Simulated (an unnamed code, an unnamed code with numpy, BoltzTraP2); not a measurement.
# CaC2: polar coupling, polarons and model mobilities

Aim: how strongly do carriers in CaC2 couple to the lattice, and what mobility can be expected? The cell was relaxed beforehand at this level; its volume lies 3.5 % under that of the starting entry.

Main program and level: unnamed code; DFT PBEsol, scalar-relativistic, plane waves, PAW.

## 1. The starting structure

Symmetry: I4/mmm, No. 139, tetragonal system. Conventional cell: a = 3.820 Å, b = 3.820 Å, c = 6.338 Å, α = 90.00°, β = 90.00°, γ = 90.00°. Nearest to Ca lie 10 C at 2.54 to 2.77 Å. Nearest to C lie 1 C at 1.26 Å and 5 Ca at 2.54 to 2.77 Å. Farther neighbours are not listed.

Coordinates:

```cif
data_structure
_symmetry_space_group_name_H-M 'P 1'
_symmetry_Int_Tables_number 1
_cell_length_a 4.1641
_cell_length_b 4.1641
_cell_length_c 4.1641
_cell_angle_alpha 125.396
_cell_angle_beta 125.396
_cell_angle_gamma 80.884
_cell_volume 46.25
loop_
_atom_site_label
_atom_site_type_symbol
_atom_site_fract_x
_atom_site_fract_y
_atom_site_fract_z
_atom_site_occupancy
Ca1 Ca 0.00000 0.00000 0.00000 1
C2 C 0.59937 0.59937 0.00000 1
C3 C 0.40063 0.40063 0.00000 1
```

## 2. Tight relaxation

The runs that follow take small differences, which need a base closer to rest than an ordinary relaxation gives.

The input, input.yaml:

```yaml
crystal:
  lattice:
    - [-1.9100023133, 1.9100023133, 3.1691554459]
    - [1.9100023133, -1.9100023133, 3.1691554459]
    - [1.9100023133, 1.9100023133, -3.1691554459]
  atoms:
    - { symbol: Ca, position: [0.0, 0.0, 0.0] }
    - { symbol: C, position: [0.5993662605, 0.5993662605, 0.0] }
    - { symbol: C, position: [0.4006337395, 0.4006337395, 0.0] }
kpoints:
  mp_grid: { grid: [10, 10, 10] }
hamiltonian:
  xc: pbesol
scf:
  occupations: { method: fixed }
output:
  forces: true
  stress: true
  eigenvalues: true
relax:
  adjacent_minimum: "off"
  f_tol: 0.001
  max_steps: 60
  cell: { stress_tol: 0.01 }
```

Started as:

```
dft run input.yaml --threads 2 --pin off --max-ram 5120MiB --backend cpu --events-out ev --progress --plain --runs-dir out
```

Numbers of over 12 decimals in the logs are rounded to 6 here.

Output:

```text
Engine: dft, aarch64-unknown-linux-gnu
Pseudopotentials: kind: paw
Pseudopotential: Ca, paw, valence charge 10, recommended cutoff 420 eV (normal), Ca.paw
Pseudopotential: C, paw, valence charge 4, recommended cutoff 420 eV (normal), C.paw
Functional definition: PBEsol
  exchange = pbesol_x
  correlation = pbesol_c
Crystal: 3 atoms, lattice volume = 46.246 Å³
[...]
cell:  # Å, volume = 46.2457 Å³
    - [-1.9100023133, 1.9100023133, 3.1691554459]
    - [1.9100023133, -1.9100023133, 3.1691554459]
    - [1.9100023133, 1.9100023133, -3.1691554459]
  atoms:
    - { symbol: Ca, position: [0.0, 0.0, 0.0] }
    - { symbol: C, position: [0.5993662605, 0.5993662605, 0.0] }
    - { symbol: C, position: [0.4006337395, 0.4006337395, 0.0] }
[key lines of the parts left out:]
SCF converged after 6 iterations
Free energy (F): -2286.890203 eV
Fermi energy:    5.188254 eV
P = ⅓ Tr σ = -0.0035 GPa (-0.035 kbar)
```

Wall time 3.3 s (2 threads of Arm Neoverse V2, shared host); peak memory 0.35 GiB; 6.5 s of CPU time.

Little changed from the start: no atom moved by 0.005 Å and no cell edge by 0.1 %.

This step gave:

```yaml
free_energy: -2286.8902 eV
pressure: -0.003476 GPa
energy_per_atom: -762.2967 eV
volume_per_atom: 15.42 Å³
vbm_k: 0.4, 0.4, -0.4
cbm_k: 0, 0, -0.5
gap_on_the_ground_state_mesh: 1.054 eV
direct_gap_on_the_ground_state_mesh: 2.170 eV
```

## 3. Effective masses

The curvature is taken from levels at small steps around each extremum, in 13 directions and at two step lengths.

input.yaml, the sections that differ from step 2:

```yaml
scf:
  occupations: { method: gaussian, width: 0.01 }
  n_extra_bands: 9
output:
  eigenvalues: true
  eigenstates:
    kpoints:
      - [0.0, 0.0, -0.5]
      - [-0.00243189, 0.00243189, -0.49756811]
      - [0.00243189, -0.00243189, -0.49756811]
      - [0.004035094, 0.004035094, -0.504035094]
      - [0.0, 0.0, -0.496560788]
      - [-0.003439212, 0.003439212, -0.5]
      - [0.001133636, 0.004572849, -0.501133636]
      - [-0.004572849, -0.001133636, -0.495427151]
      [... 151 more points cut here ...]
checkpoint:
  read: start.run
  write: ck
  compress: false
  write_wavefunctions: false
  write_every: 100000
# crystal, kpoints, hamiltonian: as in step 2
# relax: removed
```

Output:

```text
Warning: checkpoint.read: basis.xc_grid differs: saved 2, current 1 (points along each axis for each point of the dense box; where the key is left out runs that use forces, runs that use the stress, dielectric runs by a finite field, finite-displacement phonons, runs of phonons.displacement_patterns under a GGA or a meta-GGA, phonons by method: dfpt, dielectric runs by the response, runs on support functions, runs on [...]
[...]
--- Band table (eV; the first three rows and the last of 102) ---
  k-point 0: bands = [... 5 lower, 2.3835, 2.9670, 4.2348, 4.2348, 8.2739, 8.2739, 9.5288, 10.4786, ... 5 higher]
  k-point 1: bands = [... 5 lower, 2.3340, 2.8324, 4.0282, 4.1332, 7.9990, 8.7000, 9.8757, 10.7660, ... 5 higher]
  k-point 2: bands = [... 5 lower, 2.1671, 2.5535, 3.8425, 3.9225, 7.3957, 9.8099, 10.7417, 11.1255, ... 5 higher]
  k-point 101: bands = [... 5 lower, 0.5563, 3.5687, 3.5687, 5.1782, 8.3398, 11.2606, 11.6249, 11.9675, ... 5 higher]
[key lines of the parts left out:]
SCF converged after 7 iterations
Free energy (F): -2286.890206 eV
Fermi energy:    5.715291 eV
```

Run time: 3.3 s. Hardware: 2 threads; peak memory 0.34 GiB.

This step gave:

```
gap                             : 1.054 eV
least direct gap at the extrema : 2.170 eV
```

Principal masses from central differences at 0.008 and 0.03 1/Å; none where several bands meet, where no mass tensor could be fitted or where the gap at the point is too small for a parabola. Band extrema:

| band | point | k1 | k2 | k3 | valleys in the zone | degeneracy | E - E_VBM (eV) | direct gap there (eV) | m1 (m_e) | m2 (m_e) | m3 (m_e) | DOS mass of one valley (m_e) | conductivity mass (m_e) | non-parabolicity (1/eV) |
| --- | --- | --- | --- | --- | --- | --- | --- | --- | --- | --- | --- | --- | --- | --- |
| conduction | X | 0 | 0 | -0.5 | 2 | 1 | 1.054 | 2.17 | 0.307 | 0.331 | 1.42 | 0.525 | 0.43 | - |
| valence | Γ-M 0.81 | 0.4052 | 0.4052 | -0.4052 | 2 | 1 | 0 | 3.232 | 2.29 | 2.29 | 2.81 | 2.45 | 2.44 | - |
| valence | P | 0.25 | 0.25 | 0.25 | 2 | 1 | -0.4047 | 3.597 | 0.615 | 2.87 | 2.87 | 1.72 | 1.29 | - |

The refined gap is 1.054 eV, within a few meV of the value on the ground-state mesh.

## 4. Deformation potentials

Levels of different cells share no zero. Differences between bands need none; single edges are taken against the potential at the nuclei and a deep semicore band.

This step: DFT PBEsol, scalar-relativistic, plane waves, PAW (unnamed code with numpy post-processing).

Numbers from this step:

```yaml
modulus_for_uniform_scaling_voigt: 65.1 GPa
conduction_volume_potential: 7.985 eV, from the deepest semicore band
valence_volume_potential: 4.293 eV, from the deepest semicore band
longitudinal_constants: 103.9, 103.9, 246.6 GPa, along x, y and z of the run's Cartesian frame, ions relaxed
effective_acoustic_potentials: 8.72, 6.74 eV, electrons and holes, as the scattering model takes them: the volume part, with a shear part where a uniaxial potential or b and d were obtained; below cubic symmetry the r.m.s. over the strain directions that were run, each counted once
bulk_modulus: 58.6 GPa
volume_deformation_potential_of_the_gap: 3.692 eV, dE_gap/dlnV
pressure_coefficient_of_the_gap: -74.1 meV/GPa
```

Central differences at +-0.005; hydro per unit volume strain; mean over a degenerate set; potential at the nuclei: smooth potential under a Gaussian of 0.2 Å, mean over atoms; neither reference gives absolute potentials. Deformation, by row:

| strain | band | point | kx (Å⁻¹) | ky (Å⁻¹) | kz (Å⁻¹) | dE/d(strain), from the electrostatic potential at the nuclei (eV) | the same from the deepest semicore band (eV) | lowest branch less the mean (eV) | highest branch less the mean (eV) |
| --- | --- | --- | --- | --- | --- | --- | --- | --- | --- |
| hydro | conduction | X | 0.822 | -0.822 | 0 | 5.469 | 7.985 | - | - |
| hydro | valence | Γ-M 0.81 | 0 | 0 | -0.803 | 1.777 | 4.293 | - | - |
| xx | conduction | X | 0.822 | -0.822 | 0 | 4.596 | 6.877 | - | - |
| xx | valence | Γ-M 0.81 | 0 | 0 | -0.803 | -0.532 | 1.749 | - | - |
| zz | conduction | X | 0.822 | -0.822 | 0 | 7.204 | 10.23 | - | - |
| zz | valence | Γ-M 0.81 | 0 | 0 | -0.803 | 6.341 | 9.368 | - | - |

One per cent more volume, by uniform scaling, moves the gap of 1.05 eV by +37 meV.

## 5. Linear response at Γ

The response to fields and displacements at Γ gives ε∞, the Born charges and the optical modes.

This step: DFT PBEsol, scalar-relativistic, plane waves, PAW (unnamed code).

input.yaml, the sections that differ from step 3:

```yaml
scf:
  occupations: { method: fixed }
output:
  eigenvalues: true
phonons:
  method: dfpt
  dielectric: true
  rigid_motions: translations
# crystal, kpoints, hamiltonian: as in step 3
# checkpoint: removed
```

Output:

```text
[...]
Crystal: 3 atoms, lattice volume = 46.246 Å³
Basis set: ecut = 420 eV, 903 PW (Γ), exchange–correlation on 60×60×60 points (8 copies of the dense FFT grid, shifted against one another)
Bands: 13, of which v1, the nominal top of the filled ones, is band 9 counted from 1 (8 counted from 0)
Symmetry: 16 space group operations
k-points: 282 of 1000 (irreducible under 2 space group operations, time reversal used)
[...]
optical modes at Γ + LO–TO along q̂ = [1.0000, 0.0000, 0.0000]:
      ω (cm⁻¹)  modes    IR ((D/Å)²/amu)
[...]
optical modes at Γ + LO–TO along q̂ = [0.0000, 1.0000, 0.0000]:
      ω (cm⁻¹)  modes    IR ((D/Å)²/amu)
[...]
optical modes at Γ + LO–TO along q̂ = [0.0000, 0.0000, 1.0000]:
      ω (cm⁻¹)  modes    IR ((D/Å)²/amu)
        233.03      2            17.2306
        304.54      2             0.0000
        397.96      1             6.3071
       1862.78      1             0.0000
[key lines of the parts left out:]
SCF converged after 7 iterations
Free energy (F): -2286.890203 eV
Fermi energy:    5.188257 eV
```

The job ended after 63 s (2 threads; peak memory 0.86 GiB; 2.1 min of CPU time).

This step gave:

```
point group : 4/mmm
```

ε∞:

```
3.80 0.00 0.00
0.00 3.80 0.00
0.00 0.00 4.97
```

ε₀ (ions relaxed, fixed cell):

```
11.11  0.00  0.00
 0.00 11.11  0.00
 0.00  0.00  7.89
```

Born charge (rows field, columns displacement) (e), principal values of the symmetric part by kind of site:

| atom | atoms with these values | low | middle | high | mean |
| --- | --- | --- | --- | --- | --- |
| Ca1 | 1 | 2.03 | 2.37 | 2.37 | 2.25 |
| C2 | 2 | -1.18 | -1.18 | -1.01 | -1.13 |

In full for Ca1:

```
2.37 0.00 0.00
0.00 2.37 0.00
0.00 0.00 2.03
```

Transverse modes. Lines of the infrared spectrum (strongest = 100):

| position (cm⁻¹) | label | IR intensity ((D/A)^2/amu), degenerate modes summed, relative |
| --- | --- | --- |
| 233 | Eu | 100 |
| 304 | Eg | 0.0 |
| 316 | A2u | 37 |
| 1863 | A1g | 0.0 |

No LO-TO term; unit eigenvectors of the mass-weighted matrix. Modes at Γ, with each element's share of the kinetic energy:

| mode | frequency (cm⁻¹) | symmetry | Ca % | C % |
| --- | --- | --- | --- | --- |
| 1 | 0.0 | - | 63 | 37 |
| 2 | 0.0 | - | 63 | 37 |
| 3 | 0.0 | - | 63 | 37 |
| 4 | 233.0 | Eu | 37 | 63 |
| 5 | 233.0 | Eu | 37 | 63 |
| 6 | 304.5 | Eg | 0 | 100 |
| 7 | 304.5 | Eg | 0 | 100 |
| 8 | 316.0 | A2u | 37 | 63 |
| 9 | 1862.8 | A1g | 0 | 100 |

Displacements in mode 5 (233.0 cm⁻¹), the largest set to 1:
```
Ca1  0.00  0.60  0.00
C2   0.00 -1.00  0.00
C3   0.00 -1.00  0.00
```

Displacements in mode 9 (1862.8 cm⁻¹), the largest set to 1:
```
Ca1  0.00  0.00  0.00
C2   0.00  0.00  1.00
C3   0.00  0.00 -1.00
```

The ions raise the dielectric constant from 4.19 to 10.0, as means over the axes. At Γ itself the modes leave out the LO-TO term; with it the longitudinal polar modes lie above their transverse partners.

## 6. Polaron and mobility models

The masses and dielectric data now enter closed formulas: Feynman's polaron for polar coupling, and, with the potentials and the stiffness, relaxation times for acoustic, polar and impurity scattering.

This step: DFT PBEsol, scalar-relativistic, plane waves, PAW (unnamed code with numpy post-processing).

This step gave:

```yaml
electron_hydrogenic_level: 58 meV, effective-mass donor or acceptor, conductivity mass and static constant
electron_bohr_radius: 12.4 Å
```

Parabolic valleys; elastic rates added, polar scattering with in-scattering (Rode's ladder). Electrons at 300 K, model:

| n = N_ionised (cm^-3) | mobility (cm²/Vs) | \|S\| (uV/K) | conductivity (S/cm) | power factor (uW/cm K²) |
| --- | --- | --- | --- | --- |
| 1.00e15 | 77.8 | 1014 | 0.0125 | 0.0128 |
| 1.00e16 | 77.1 | 817 | 0.124 | 0.0824 |
| 1.00e17 | 73.3 | 621 | 1.17 | 0.453 |
| 1.00e18 | 61.4 | 431 | 9.84 | 1.83 |
| 1.00e19 | 47 | 246 | 75.4 | 4.55 |
| 1.00e20 | 38.4 | 99 | 615 | 6.03 |

Isotropic Froehlich model, one effective LO mode; binding, v, w, mass and radius near 0 K, while the mobility takes v and w at 300 K. Polarons, by row:

| carrier | Froehlich alpha | alpha hw (meV) | Feynman binding energy (meV) | v | w | model mass v²/w² (band masses) | radius (Å) | Hellwarth mobility at 300 K (cm²/Vs) |
| --- | --- | --- | --- | --- | --- | --- | --- | --- |
| electron | 1.67 | 82.6 | 84.9 | 3.15 | 2.72 | 1.34 | 23.5 | 39.3 |
| hole | 3.62 | 179 | 190 | 3.53 | 2.39 | 2.18 | 7.02 | 1.92 |

300 K, model. Table of mobility, electron, mobility by carriers:

| carriers (cm^-3) | mobility, electron, mobility (cm²/Vs) |
| --- | --- |
| 1.0e15 | 77.8 |
| 1.0e16 | 77.1 |
| 1.0e17 | 73.3 |
| 1.0e18 | 61.4 |
| 1.0e19 | 47 |
| 1.0e20 | 38.4 |

Models at n = N_ionised = 1e16 cm^-3; no intervalley or optical deformation scattering. Table of electron mobility by temperature; values in cm²/Vs:

| temperature (K) | Hellwarth polaron | acoustic | polar optical | impurity | total |
| --- | --- | --- | --- | --- | --- |
| 100 | 822 | 3870 | 5910 | 9920 | 1500 |
| 150 | 170 | 2100 | 810 | 15900 | 508 |
| 200 | 80.3 | 1370 | 277 | 22500 | 216 |
| 300 | 39.3 | 744 | 88.4 | 37000 | 77.1 |
| 400 | 27.8 | 483 | 49.5 | 53100 | 44.4 |
| 500 | 22.6 | 346 | 35.4 | 70400 | 31.9 |
| 700 | 17.6 | 209 | 24.7 | 1.1e5 | 21.8 |

Models at n = N_ionised = 1e16 cm^-3; no intervalley or optical deformation scattering. The hole mobility, Hellwarth polaron by temperature:

| temperature (K) | hole mobility, Hellwarth polaron (cm²/Vs) |
| --- | --- |
| 100 | 40.1 |
| 150 | 8.2 |
| 200 | 3.86 |
| 300 | 1.92 |
| 400 | 1.4 |
| 500 | 1.18 |
| 700 | 0.975 |

Formulas: α = (e²/4πε₀ħ)(1/ε∞ − 1/ε₀)√(m/2ħω) with the density-of-states mass of one valley; Feynman's variational v and w at temperature (Ōsaka), with Hellwarth's mobility on the conductivity mass; acoustic rate ∝ D² kT g(E)/C; Brooks–Herring impurities; elastic rates added at each energy, and the polar term solved with its in-scattering on Rode's ladder of energies E ± ħω; hydrogenic level 13.6 eV · m/ε₀² on the conductivity mass. The relaxation-time rows were computed again from the same inputs, since a first pass had left out the in-scattering and read low.

The models took:

| Property | Result |
| --- | --- |
| masses from | DFT PBEsol, scalar-relativistic, plane waves, PAW  |
| coupling from | DFT PBEsol, scalar-relativistic, plane waves, PAW  |
| ε∞ | 4.188  |
| ε static | 10.04  |
| LO energy | 49.4 meV, effective (Hellwarth-Biaggio B) |
| longitudinal modulus | 151.5 GPa |
| potential reference | deepest semicore band  |
| electron DOS mass | 0.525 m_e, one valley and band |
| electron conductivity mass | 0.43 m_e |
| electron valleys or bands | 2  |
| electron deformation potential | 8.72 eV (0.5 at least) |
| hole DOS mass | 2.45 m_e, one valley and band |
| hole conductivity mass | 2.44 m_e |
| hole valleys or bands | 2  |

## 7. Summary of results

```yaml
electron_polaron: α = 1.67, binding 84.9 meV, Hellwarth mobility (polar modes) 39.3 cm²/Vs at 300 K
hole_polaron: α = 3.62, binding 190 meV, Hellwarth mobility (polar modes) 1.92 cm²/Vs at 300 K
electron_mobility_model_300_k_1e17_cm_minus3: 73.3 cm²/Vs
electron_hydrogenic_level: 58 meV, effective-mass donor or acceptor, conductivity mass and static constant
electron_bohr_radius: 12.4 Å
```

In words: The relaxation-time mobilities include in-scattering, computed again from the inputs after a first pass without it. Both carriers couple with intermediate strength, and form large polarons of raised mass. No relaxation-time mobility is given for the hole: its polar coupling is too strong for a scattering picture. The continuum model cannot tell whether a carrier traps itself on a few atoms, as holes do in many halides and oxides. Two models stand side by side: the polaron model dresses the carrier and counts polar modes alone, while the relaxation-time model keeps the bare mass and adds acoustic and impurity scattering, so their mobilities need not agree. Hellwarth's formula also reads low where kT is well under the phonon energy, by about 3kT/2ħω. For electrons at 300 K and 1e16 cm⁻³ the polar optical scattering limits the model's mobility. The pressure coefficient in the table follows from the strain along each axis, since pressure strains this cell unevenly. The masses differ strongly by direction, which one averaged mobility hides. These are closed-form models on parabolic, isotropic bands, good for trends. They leave out intervalley, optical deformation and piezoelectric scattering, so where polar coupling is weak the mobilities can be several times too high, for holes up to ten times. Semilocal functionals usually give gaps that are too small, and light masses that are too light along with them. Below cubic symmetry pressure strains the axes unequally, so the pressure coefficient is built from the potentials along the axes and differs from −a/B.

[Launcher and loader lines and one remark on files are left out of these logs.]

[Logs are printed without paths, hosts, clocks, repeated set-up lines and the standing remarks that a program may print on its own settings, such as how far it seeks lower states.]

[Hosts, paths, dates, database ids (printed as entryN), source tags and the programs' standing remarks are cut or masked in the printed files.]
